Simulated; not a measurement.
# Effective band structure of Nd3In, part 2 of 2

Aim: the bands of Nd3In unfolded onto the small cell's zone, to see what the superstructure does to them. Spin–orbit coupling is left out of the bands unless a step names it.

DFT, LDA+U, plane-wave PAW, default files, scalar-relativistic.

So far: Starting point; Unfolding onto the small cell.

In doubt: a part-filled 4f shell, where there is one, can sit in one of many states, so energies may not be the lowest and differences between runs may mislead.

## 2. Unfolding onto the small cell (continued)

A(k,E), total, spin dn over k along the path and E. Zero: Fermi level.

Ten even steps from '_' (0.00 eV⁻¹) to '@' (1.40 eV⁻¹), each cell a mean:
```
__..............::--==**####++..__..==--..::==::==::::--....
__..::----::....--++--==--::::..__..::::::++++%%==....--::..
------==**%%####++----::......::----::..--::..++**====**@@##
--::..::::++@@@@**++==........::----::::::::==----**##++**@@
____......--::::++++------......____......++++--::====----::
____..__....____::::--====--::________..::::....::....::..__
__....__--::__......::....::::..____::::--______..____....__
......::--::::::______________......__..__________....__..::
______::..__________________________________________________
____________________________________________________________
____________________________________________________________
____________________________________________________________
______..____________....::::________________________________
____::--..__________..__..--::______..--::............______
__::--__..__________________--::__..--::__....______________
====__________________________======::______________________
--..__________________________..--::________________________
____________________________________________________________
____________________________________________________________
____________________________________________________________
____________________________________________________________
____________________________________________________________
```
Columns: k along the path (Å⁻¹) from 0 to 5.71 (not evenly spaced); rows upwards: E (eV) from -8.72 to 0.719.

Electronic bands along the path, in eV, zero at the Fermi level; # counts the bands kept:

| point | up #14 | up #15 | up #16 | up #17 | down #4 | down #5 | down #6 | down #7 |
| --- | --- | --- | --- | --- | --- | --- | --- | --- |
| Γ | -1.12 | -1.12 | -1.12 | 0.81 | -0.74 | -0.50 | -0.50 | -0.50 |
| halfway | -0.96 | -0.96 | -0.58 | 0.72 | -0.47 | -0.47 | -0.33 | -0.12 |
| X | -0.93 | -0.78 | 0.40 | 0.74 | -0.57 | -0.57 | -0.10 | 0.91 |
| halfway | -1.09 | -0.39 | 0.14 | 0.33 | -0.90 | -0.59 | 0.30 | 0.73 |
| M | -0.20 | -0.17 | -0.11 | 0.18 | -1.18 | 0.41 | 0.42 | 0.42 |
| halfway | -1.20 | -0.59 | -0.25 | 0.07 | -1.07 | -0.75 | -0.04 | 0.38 |
| Γ | -1.12 | -1.12 | -1.12 | 0.81 | -0.74 | -0.50 | -0.50 | -0.50 |
| halfway | -1.12 | -0.27 | -0.27 | 0.27 | -0.74 | -0.74 | 0.32 | 0.32 |
| R | 0.07 | 0.07 | 0.07 | 0.90 | -1.03 | 0.33 | 0.33 | 0.33 |
| halfway | -0.47 | -0.27 | -0.03 | 0.31 | -0.38 | -0.15 | 0.35 | 0.52 |
| X | -0.93 | -0.78 | 0.40 | 0.74 | -0.57 | -0.57 | -0.10 | 0.91 |
| jump to R | 0.07 | 0.07 | 0.07 | 0.90 | -1.03 | 0.33 | 0.33 | 0.33 |
| halfway | -0.72 | -0.24 | -0.17 | 0.73 | -0.54 | -0.42 | 0.26 | 0.26 |
| M | -0.20 | -0.17 | -0.11 | 0.18 | -1.18 | 0.41 | 0.42 | 0.42 |

Of the projections kept (Nd s, Nd d, Nd f, In s, In p, not projected), the largest for each band there; the rest of the weight can lie on other orbitals:

| point | up #14 | up #15 | up #16 | up #17 | down #4 | down #5 | down #6 | down #7 |
| --- | --- | --- | --- | --- | --- | --- | --- | --- |
| Γ | Nd d 0.99 | Nd d 0.99 | Nd d 0.99 | Nd f 0.99 | Nd d 0.93 | Nd d 0.99 | Nd d 0.99 | Nd d 0.99 |
| X | Nd d 0.72 | Nd d 0.95 | Nd d 0.84 | Nd f 0.86 | Nd d 0.68 | Nd d 0.68 | Nd d 0.97 | Nd d 0.92 |
| M | Nd d 0.84 | Nd d 0.54 | Nd d 0.89 | Nd d 0.92 | Nd d 0.72 | Nd d 0.55 | Nd d 0.91 | Nd d 0.90 |
| Γ | Nd d 0.99 | Nd d 0.99 | Nd d 0.99 | Nd f 0.99 | Nd d 0.93 | Nd d 0.99 | Nd d 0.99 | Nd d 0.99 |
| R | In p 0.88 | In p 0.88 | In p 0.88 | Nd f 0.99 | Nd d 0.84 | In p 0.90 | In p 0.90 | In p 0.90 |
| X | Nd d 0.72 | Nd d 0.95 | Nd d 0.84 | Nd f 0.86 | Nd d 0.68 | Nd d 0.68 | Nd d 0.97 | Nd d 0.92 |

Peaks of A(k,E) at the labelled points: for each region the eleven nearest the zero at most, each over 6 % of that point's highest, and the highest may be left out; weight and spread sum the levels within three half widths or 0.3 eV, so near peaks share levels. Peaks of the spectral function:

| point | weight on | E (eV) | A (1/eV) | weight near the peak | rms spread of levels (eV) |
| --- | --- | --- | --- | --- | --- |
| Γ | total | -6.24 | 1.847 | 1.332 | 0.095 |
| Γ | total | -5.12 | 3.63 | 2.239 | 0.011 |
| Γ | total | -3.06 | 0.387 | 0.364 | 0.251 |
| Γ | total | -2.56 | 0.413 | 0.364 | 0.251 |
| Γ | total | -1.12 | 1.096 | 0.738 | 0.159 |
| Γ | total | -0.52 | 0.913 | 0.993 | 0.29 |
| X | total | -6.16 | 0.453 | 0.223 | 0.095 |
| X | total | -5.24 | 3.455 | 2.254 | 0.049 |
| X | total | -3.04 | 0.581 | 0.545 | 0.252 |
| X | total | -2.56 | 0.595 | 0.545 | 0.252 |
| X | total | -1.14 | 2.612 | 2.087 | 0.193 |
| X | total | -0.56 | 2.12 | 2.336 | 0.268 |
| U | total | -5.24 | 3.275 | 2.51 | 0.167 |
| U | total | -2.22 | 0.574 | 0.422 | 0.217 |
| U | total | -1.4 | 1.649 | 1.692 | 0.245 |
| U | total | -1.1 | 1.812 | 2.276 | 0.333 |
| U | total | -0.62 | 1.59 | 2.218 | 0.424 |
| U | total | -0.02 | 1.578 | 1.449 | 0.294 |
| K | total | -5.24 | 3.275 | 2.51 | 0.167 |
| K | total | -2.22 | 0.574 | 0.422 | 0.217 |
| K | total | -1.4 | 1.649 | 1.692 | 0.245 |
| K | total | -1.1 | 1.812 | 2.276 | 0.333 |
| K | total | -0.62 | 1.59 | 2.218 | 0.424 |
| K | total | -0.02 | 1.578 | 1.449 | 0.294 |
| L | total | -5.22 | 3.542 | 2.75 | 0.122 |
| L | total | -1.62 | 1.372 | 1.5 | 0.305 |
| L | total | -1.02 | 1.415 | 0.75 | 0 |
| L | total | 0.28 | 1.939 | 1.5 | 0.129 |
| W | total | -5.24 | 3.099 | 2.517 | 0.195 |
| W | total | -3.06 | 0.294 | 0.224 | 0.183 |
| W | total | -2.74 | 0.332 | 0.224 | 0.183 |
| W | total | -1.56 | 0.94 | 0.762 | 0.252 |
| W | total | -0.96 | 2.193 | 2.076 | 0.211 |
| W | total | -0.6 | 1.858 | 2.079 | 0.212 |
| W | total | 0.44 | 1.142 | 1.733 | 0.212 |

The DOS has structure finer than the step of the table below, so its rows give means over 1 eV, whole bins alone (the curve runs from -21.8 to 0.525 eV). Peaks (eV: height): total -19.0: 19.2, -13.7: 100, -5.3: 40.9; Nd 4f -5.3: 39.8; Nd 5d -1.7: 2.14, -0.9: 4.18, -0.6: 4.21, 0.2: 4.12; In 5p -1.7: 0.814, -1.3: 1.16, -0.9: 0.976, -0.6: 0.939; Nd 6s -5.0: 0.436, -2.4: 0.705, -2.0: 0.737, -1.3: 0.493.

* holds the states left over by the projection beside any projected weight of its own. DOS against E, zero at the Fermi level; means over each step; 7 of 9 lines; values in states/eV/cell:

| E (eV) | total | Nd 4f | Nd 5d | In 5p | Nd 6s | In 5s | Nd 6p* |
| --- | --- | --- | --- | --- | --- | --- | --- |
| -21 | 0 | 0 | 0 | 0 | 0 | 0 | 0 |
| -20 | 3.55 | 0.00455 | 0.0713 | 0.0324 | 0.0296 | 0.00420 | 0 |
| -19 | 8.49 | 0.00819 | 0.126 | 0.0413 | 0.0460 | 0.00554 | 0 |
| -18 | 5.96 | 0.00391 | 0.0775 | 0.0154 | 0.0254 | 0.00124 | 0 |
| -17 | 0 | 0 | 0 | 0 | 0 | 0 | 0 |
| -16 | 0 | 0 | 0 | 0 | 0 | 0 | 0 |
| -15 | 0 | 0 | 0 | 0 | 0 | 0 | 0 |
| -14 | 10.0 | 0.00322 | 0.0305 | 1.7e-4 | 0.00651 | 3.9e-5 | 0.0131 |
| -13 | 0 | 0 | 0 | 0 | 0 | 0 | 0 |
| -12 | 0 | 0 | 0 | 0 | 0 | 0 | 0 |
| -11 | 0 | 0 | 0 | 0 | 0 | 0 | 0 |
| -10 | 0 | 0 | 0 | 0 | 0 | 0 | 0 |
| -9 | 0 | 0 | 0 | 0 | 0 | 0 | 0 |
| -8 | 0 | 0 | 0 | 0 | 0 | 0 | 0 |
| -7 | 0 | 0 | 0 | 0 | 0 | 0 | 0 |
| -6 | 1.03 | 0.448 | 0.145 | 0.00662 | 0.161 | 0.258 | 0.0132 |
| -5 | 9.96 | 8.49 | 0.451 | 0.0195 | 0.218 | 0.696 | 0.0886 |
| -4 | 0.00459 | 0.00133 | 0.00119 | 1.8e-5 | 1.3e-4 | 0.00181 | 1.2e-4 |
| -3 | 0.341 | 0.00176 | 0.155 | 0.0683 | 0.102 | 0.00699 | 0.00731 |
| -2 | 2.47 | 0.0146 | 1.25 | 0.571 | 0.547 | 0.0292 | 0.0620 |
| -1 | 4.91 | 0.0940 | 3.53 | 0.870 | 0.271 | 0.0262 | 0.109 |
| 0 | 4.56 | 0.320 | 3.49 | 0.483 | 0.150 | 0.0140 | 0.0915 |

Simulated valence spectra by photon energy, shown to 13 eV, since a deeper line would dwarf them at some energies; the 100 % can be that line's tail at the edge; this run's widths, added to any smearing of the DOS itself: Gaussian 0.3 eV, Lorentzian 0.05 eV. Intensity against binding energy, zero at the Fermi level; values in % of the maximum within 13 eV:

| binding energy (eV) | 21.2 eV | 100 eV | 1486.7 eV | 5414.7 eV |
| --- | --- | --- | --- | --- |
| -1 | 0.510 | 0.0150 | 0.0603 | 0.227 |
| 0 | 44.8 | 0.696 | 4.12 | 15.5 |
| 1 | 98.4 | 0.774 | 8.58 | 36.2 |
| 2 | 30.7 | 0.216 | 3.08 | 16.7 |
| 3 | 2.58 | 0.0887 | 0.334 | 1.53 |
| 4 | 0.507 | 0.259 | 0.306 | 0.573 |
| 5 | 47.6 | 41.7 | 44.1 | 64.1 |
| 6 | 2.39 | 1.08 | 1.51 | 5.54 |
| 7 | 0.164 | 0.118 | 0.150 | 0.296 |
| 8 | 0.0783 | 0.0487 | 0.0844 | 0.214 |
| 9 | 0.0486 | 0.0282 | 0.0753 | 0.226 |
| 10 | 0.0340 | 0.0206 | 0.0914 | 0.292 |
| 11 | 0.0254 | 0.0197 | 0.145 | 0.455 |
| 12 | - | 0.0300 | 0.335 | 0.969 |

Maxima picked by a test of local sharpness, so broad peaks and shoulders can be missing; peaks within 0.45 eV of a curve's cut are left out. Valence peaks, by row:

| photon energy (eV) | binding energy (eV) | height (% of the maximum within 13 eV) | main shell | its share (%) |
| --- | --- | --- | --- | --- |
| 21.2 | 5.2 | 82.15 | Nd 4f | 85.97 |
| 21.2 | 0.85 | 99.9 | Nd 5d | 96.5 |
| 21.2 | 0.65 | 100 | Nd 5d | 96.56 |
| 100 | 13.7 | 19.55 | In 4d | 99.72 |
| 100 | 5.2 | 100 | Nd 4f | 99.86 |
| 1487 | 19 | 57.41 | Nd 5p | 99.36 |
| 1487 | 17.95 | 44.86 | Nd 5p | 99.36 |
| 1487 | 13.7 | 282.5 | In 4d | 99.91 |
| 1487 | 5.2 | 100 | Nd 4f | 97.82 |
| 5415 | 19.65 | 374.8 | Nd 5p | 99.43 |
| 5415 | 19 | 576.1 | Nd 5p | 99.75 |
| 5415 | 17.95 | 450 | Nd 5p | 99.78 |
| 5415 | 13.7 | 714.5 | In 4d | 99.84 |
| 5415 | 5.2 | 100 | Nd 4f | 81.13 |
| 5415 | 0.9 | 36.32 | Nd 5d | 76.12 |

The spectra weight each projected shell by its atomic cross section (Dirac–Hartree–Slater) and angular factor, for linear light with the analyser at 54.7° from the polarisation. Broadening, on top of any smearing of the DOS itself: a Gaussian of 0.3 eV and a Lorentzian of 0.05 eV plus 0 times the binding energy (full widths), Fermi edge at 300 K. Curves are cut 10 eV under the photon energy, above any shell that the free atom's threshold puts out of reach, or at the lower edge of the window: 11.2 eV at 21.2 eV, 21.8 eV at 100 eV, 21.8 eV at 1486.7 eV and 21.8 eV at 5414.7 eV. A star in tables and legends marks shells that hold the states left over by the projection (0.1 % of the filled ones), a stand-in for orbitals that the files don't project on. Dipole terms alone, which is rough above 3 keV; no background, satellites or final-state effects.

Share of each shell in the spectrum's area (%), by photon energy:

| shell | 21.2 eV | 100 eV | 1486.7 eV | 5414.7 eV |
| --- | --- | --- | --- | --- |
| Nd 5p | 0.0 | 8.6 | 36.5 | 70.7 |
| Nd 5d | 82.7 | 0.8 | 5.4 | 4.0 |
| Nd 4f | 14.2 | 77.3 | 16.5 | 2.6 |
| In 5s | 0.0 | 0.3 | 0.7 | 1.6 |
| In 5p | 2.8 | 0.1 | 0.6 | 0.9 |
| In 4d | 0.0 | 12.7 | 40.1 | 19.5 |

States with weight above 0.08 nearest the zero at Γ of the zone, within the window kept, -6.3 to 0.8 eV (levels that the program groups as degenerate share a row):

| E (eV) | weight, total | spin |
| --- | --- | --- |
| -6.34 | 0.68 | up |
| -6.15 | 0.65 | down |
| -5.12 | 2.22 | up |
| -3.06 | 0.17 | up |
| -2.56 | 0.19 | down |
| -1.20 | 0.15 | up |
| -1.12 | 0.45 | up |
| -0.74 | 0.14 | down |
| -0.50 | 0.41 | down |
| 0.81 | 0.76 | up |

States with weight above 0.08 nearest the zero at X of the zone, within the window kept, -6.3 to 0.8 eV (levels that the program groups as degenerate share a row):

| E (eV) | weight, total | spin |
| --- | --- | --- |
| -6.15 | 0.12 | down |
| -5.28 | 1.00 | up |
| -5.23 | 1.00 | up |
| -5.12 | 0.26 | up |
| -3.06 | 0.28 | up |
| -2.56 | 0.27 | down |
| -1.20 | 0.62 | up |
| -1.12 | 0.85 | up |
| -0.74 | 0.62 | down |
| -0.50 | 0.86 | down |

At this lattice the functional leaves a pressure of -3.4 GPa, which narrows the bands against the functional's own equilibrium. At the Fermi level the DOS is 3.91 states/eV a cell, and on the broadened curves Nd 5d holds 81 % of the total there.

## 3. Outcome

```
least gap of the main run, on its meshes and path                                                       : under 0.05 eV or none
weight of the stored levels near the edges (6 eV each way at most) held by levels of under half a state : 59 %, in 17.1 levels a point
strongest listed peak within 13 eV of the zero, at 1486.7 eV                                            : 5.2 eV binding, mostly Nd 4f
strongest listed peak within 13 eV of the zero, at 21.2 eV                                              : 0.7 eV binding, mostly Nd 5d
Nd 4f centre of the filled part                                                                         : -5.14 eV (3.1 states an atom)
```

What this shows: In Nd3In, 8 % of the unfolded weight of the stored levels near the edges (6 eV each way at most) lies in levels of weight 0.8 or more, which follow one band of the small cell, and 59 % in levels under 0.5 (counting the strongest levels, 40 or so a point); close or degenerate levels can share a band's weight without a visible splitting, and the cell has no clear gap on its mesh. At 21.2 eV the valence spectrum has its highest listed peaks within 10.8 eV at 0.7 eV (Nd 5d), 0.8 eV (Nd 5d) and 5.2 eV (Nd 4f). At 1486.7 eV the valence spectrum has its highest listed peak within 13 eV at 5.2 eV (Nd 4f), and the deeper In 4d line at 13.7 eV is higher still (without the spin–orbit splitting that a measurement shows). The shell named is the one with most of the intensity, cross sections included, not always the one with most states there. The state is magnetic, reached from one typed start; no other magnetic start was tried. Band theory can't give the multiplets or the screened and unscreened peaks that open f shells show in photoemission, so the f part is a rough guide. Spin–orbit coupling is left out, which matters for the heavy atoms here. The small cell is a construct: the lattice that results if the sites told apart by the superstructure are taken as alike. No such crystal need exist. Point labels of the unfolded spectra are those of the small cell's ideal zone; band tables of other cells use their own zones, and a strained cell shifts the points a little. In an ordered cell, fractional weights come from the new period, which folds the small cell's bands onto each other and mixes them.

Measured cost: 1.7 min on 4 threads of Intel Xeon Platinum 8488C (Sapphire Rapids), shared host (SCF, states at listed k-points, bands and DOS, LDA+U, spin-polarised, Nd3In, 4 atoms, k-mesh 8×8×8, cutoff 420 eV, dense mesh 10×10×10).

[Logs are printed without paths, hosts, clocks, repeated set-up lines and the standing remarks that a program may print on its own settings, such as how far it seeks lower states.]

[Hosts, paths, dates, database ids (printed as entryN), source tags and the programs' standing remarks are cut or masked in the printed files.]

[Maps of the electrostatic potential energy from the program leave out the sawtooth potential of an applied field or a dipole correction, so their vacuum need not be flat; work functions include it.]
